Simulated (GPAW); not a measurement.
Consider BaVO3 (Pm-3m).

```cif
data_structure
_symmetry_space_group_name_H-M 'P 1'
_symmetry_Int_Tables_number 1
_cell_length_a 3.9825
_cell_length_b 3.9825
_cell_length_c 3.9825
_cell_angle_alpha 90.000
_cell_angle_beta 90.000
_cell_angle_gamma 90.000
_cell_volume 63.16
loop_
_atom_site_label
_atom_site_type_symbol
_atom_site_fract_x
_atom_site_fract_y
_atom_site_fract_z
_atom_site_occupancy
Ba1 Ba 0.00000 0.00000 0.00000 1
V2 V 0.50000 0.50000 0.50000 1
O3 O 0.50000 0.50000 0.00000 1
O4 O 0.00000 0.50000 0.50000 1
O5 O 0.50000 0.00000 0.50000 1
```

Absorber: atom 3, with 2 V at 1.99 Å (linear, site symmetry 4/mmm). Method: GPAW, LDA + U (V 4 eV), excited-electron core hole (neutral cell), 20-atom cell with 6.9 Å between holes, 4×4×4 k points, dipole transitions, Gaussian full width 0.9 eV up to 4 eV, rising linearly to 3.5 eV at 25 eV.

Q: Where do the maxima of the O K edge fall?

Main maxima up to 24 eV above the zero (height): 0.1 eV (0.29), 4.3 eV (1.26), 6.5 eV (1.73), 7.8 eV (1.64) and 12.8 eV (1.75). A K edge sees empty p states; the first features are O p mixed into the empty d states of the V neighbours, and the broad ones above probably into the cations' higher empty bands. 

The O K spectrum (energy from the lowest empty level; intensity scaled to a mean of 1 over the first 20 eV):

```csv
E (eV),intensity
-2.0,0.00
-1.5,0.00
-1.0,0.01
-0.5,0.10
0.0,0.29
0.5,0.16
1.0,0.05
1.5,0.06
2.0,0.10
2.5,0.15
3.0,0.23
3.5,0.50
4.0,1.07
4.5,1.23
5.0,1.11
5.5,1.39
6.0,1.62
6.5,1.73
7.0,1.65
7.5,1.62
8.0,1.63
8.5,1.38
9.0,0.90
9.5,0.52
10.0,0.40
10.5,0.47
11.0,0.68
11.5,1.02
12.0,1.43
12.5,1.70
13.0,1.74
13.5,1.60
14.0,1.43
14.5,1.30
15.0,1.24
15.5,1.21
16.0,1.18
16.5,1.11
17.0,1.04
17.5,0.98
18.0,0.96
18.5,0.96
19.0,0.94
19.5,0.88
20.0,0.78
20.5,0.67
21.0,0.56
21.5,0.48
22.0,0.43
22.5,0.41
23.0,0.41
23.5,0.42
24.0,0.44
24.5,0.45
25.0,0.46
25.5,0.48
26.0,0.50
26.5,0.52
27.0,0.55
27.5,0.58
28.0,0.61
28.5,0.65
29.0,0.70
29.5,0.76
30.0,0.82
30.5,0.89
31.0,0.97
31.5,1.04
32.0,1.10
```

The hole lies in one spin channel, while the script sums the empty states of both and takes the lower zero; where the two channels are split, this blurs and shifts the curve. The unit cell's mesh shows no gap over 0.35 eV. That is right for a metallic compound; for a small-gap or correlated insulator it would be the fault of the functional or of the assumed magnetic order, and the hole would be screened too well. The spins start ferromagnetically in a simple order, which needn't be the measured one; gap and edge can depend on it. The mesh is coarse (0.28 Å⁻¹ between points), so small maxima may be mesh ripples. The structure is a computed Materials Project entry and may be a hypothetical form.

Wall times of the underlying runs (GPAW, LDA+U, spin-polarised, BaVO3, cutoff 500 eV), all on 4 MPI ranks of Arm Neoverse V2, shared host:

| run | atoms | k-mesh | spectrum's k-mesh | empty bands | core hole | wall time |
| --- | --- | --- | --- | --- | --- | --- |
| SCF | 5 | 6×6×6 | – | – | – | 42 s |
| core-level spectrum | 20 | 3×3×3 | 4×4×4 | 173 | XCH | 18 min |

[Banner, clock and machine lines of the logs are left out without a mark of their own.]

[Logs are printed without paths, hosts, clocks, repeated set-up lines and the standing remarks that a program may print on its own settings, such as how far it seeks lower states.]

[Hosts, paths, dates, database ids (printed as entryN), source tags and the programs' standing remarks are cut or masked in the printed files.]

[Lists of maxima count a maximum above −3 eV only where it reaches 4 % of the highest in the window and stands out from its surroundings by 2 % of it (1.5 % where it reaches 55 %); shoulders and weaker maxima are passed over, and of the rest the first, up to two pre-edge ones and the few strongest are named.]
